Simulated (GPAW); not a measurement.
# O K edge and coordination

How does the coordination of the absorber show at the O K edge?

Each spectrum comes from a core-hole supercell calculation (GPAW, LDA, full core hole (charged cell), supercells with 6.7 to 7.3 Å between holes, Gaussian full width 0.9 eV up to 4 eV, rising linearly to 3.5 eV at 25 eV, without spin-orbit coupling). Logs are left out.

## Step 1: The absorbers

| crystal | absorber's surroundings | own zero (eV) | rising edge (eV) | first and strongest maxima up to 24 eV above its own zero, eV (height) |
| --- | --- | --- | --- | --- |
| Bi2O3 (Pm) | 1 Bi at 2.18 Å, 2 Bi at 2.24 Å and 1 Bi at 2.76 Å (distorted tetrahedral, site symmetry m) | 525.3 | 525.2 | 0.5 eV (1.54), 2.6 eV (2.68), 9.1 eV (1.08) and 11.9 eV (1.14) |
| Bi2O3 (P-3m1) | 6 Bi at 2.65 Å (octahedral, site symmetry -3m) | 524.0 | 524.8 | 3.0 eV (3.34), 7.6 eV (0.25) and 13.6 eV (1.42) |

The rising edge is the photon energy at which the scaled intensity first reaches 0.6 (total-energy differences plus the lowest empty eigenvalue of the charged cell, less 8.8 eV, the free-atom term for the hole's spin); it carries a common error. In the free atom LDA prices this hole about 4 eV below PBE, which is itself good to a few eV.

## Step 2: The spectra

Energy from 524.0 eV, the lowest zero; each curve has a mean of 1 over its first 20 eV:

| E (eV) | Bi2O3 Pm | Bi2O3 P-3m1 |
| --- | --- | --- |
| -2.00 | 0.00 | 0.00 |
| -1.25 | 0.00 | 0.00 |
| -0.50 | 0.00 | 0.00 |
| 0.25 | 0.00 | 0.15 |
| 1.00 | 0.37 | 0.87 |
| 1.75 | 1.53 | 1.51 |
| 2.50 | 1.08 | 2.63 |
| 3.25 | 1.92 | 3.18 |
| 4.00 | 2.68 | 2.11 |
| 4.75 | 1.93 | 1.08 |
| 5.50 | 1.15 | 0.26 |
| 6.25 | 0.78 | 0.05 |
| 7.00 | 0.38 | 0.18 |
| 7.75 | 0.25 | 0.25 |
| 8.50 | 0.40 | 0.16 |
| 9.25 | 0.66 | 0.20 |
| 10.00 | 1.00 | 0.42 |
| 10.75 | 1.06 | 0.67 |
| 11.50 | 0.95 | 0.92 |
| 12.25 | 1.02 | 1.18 |
| 13.00 | 1.13 | 1.37 |
| 13.75 | 1.11 | 1.42 |
| 14.50 | 1.04 | 1.36 |
| 15.25 | 0.97 | 1.23 |
| 16.00 | 0.90 | 1.05 |
| 16.75 | 0.84 | 0.93 |
| 17.50 | 0.77 | 0.88 |
| 18.25 | 0.68 | 0.87 |
| 19.00 | 0.63 | 0.90 |
| 19.75 | 0.64 | 0.95 |
| 20.50 | 0.70 | 0.98 |
| 21.25 | 0.79 | 1.00 |
| 22.00 | 0.89 | 1.00 |
| 22.75 | 0.99 | 1.04 |
| 23.50 | 1.06 | 1.09 |
| 24.25 | 1.07 | 1.11 |
| 25.00 | 1.02 | 1.03 |
| 25.75 | 0.96 | 0.85 |
| 26.50 | 0.91 | 0.67 |
| 27.25 | 0.89 | 0.57 |
| 28.00 | 0.89 | 0.54 |
| 28.75 | 0.90 | 0.58 |
| 29.50 | 0.92 | 0.64 |
| 30.25 | 0.93 | 0.70 |
| 31.00 | 0.95 | 0.74 |

## Step 3: Reading

After the best relative shift (up to 4 eV allowed) the shapes differ by 29 % r.m.s. (of the curve's own r.m.s. level). Between 0 and 20 eV on the axis shown, they part most near 2.8 eV, where Bi2O3 (P-3m1) is higher by 2.0. The rising edges span 0.4 eV, lowest for Bi2O3 (P-3m1). A K edge sees empty p states on the absorber.

 Lifetime broadening is put in by hand, and intensities beyond about 20 eV depend on it. Meshes are coarse enough for small ripples in Bi2O3 (Pm) and Bi2O3 (P-3m1). Bi2O3 (Pm) and Bi2O3 (P-3m1) have several inequivalent sites of the absorber; only the listed one is shown, while a measurement adds them all. The structures are entries of the Materials Project (computed), used as given.

Measured cost of this study's runs, whether or not they are used above (GPAW, LDA, Bi2O3, cutoff 500 eV), all on 4 MPI ranks of Arm Neoverse V2, shared host:

| run | atoms | k-mesh | spectrum's k-mesh | empty bands | core hole | wall time |
| --- | --- | --- | --- | --- | --- | --- |
| SCF | 5 | 7×7×4 | – | – | – | 20 s |
| SCF | 15 | 4×4×4 | – | – | – | 2.3 min |
| core-level spectrum | 15 | 4×4×4 | 4×4×4 | 139 | FCH | 6.5 min |
| SCF | 5 | 6×7×5 | – | – | – | 20 s |
| SCF | 20 | 3×3×3 | – | – | – | 1.9 min |
| core-level spectrum | 20 | 3×3×3 | 4×4×4 | 206 | FCH | 13 min |

[Hosts, paths, dates, database ids (printed as entryN), source tags and the programs' standing remarks are cut or masked in the printed files.]
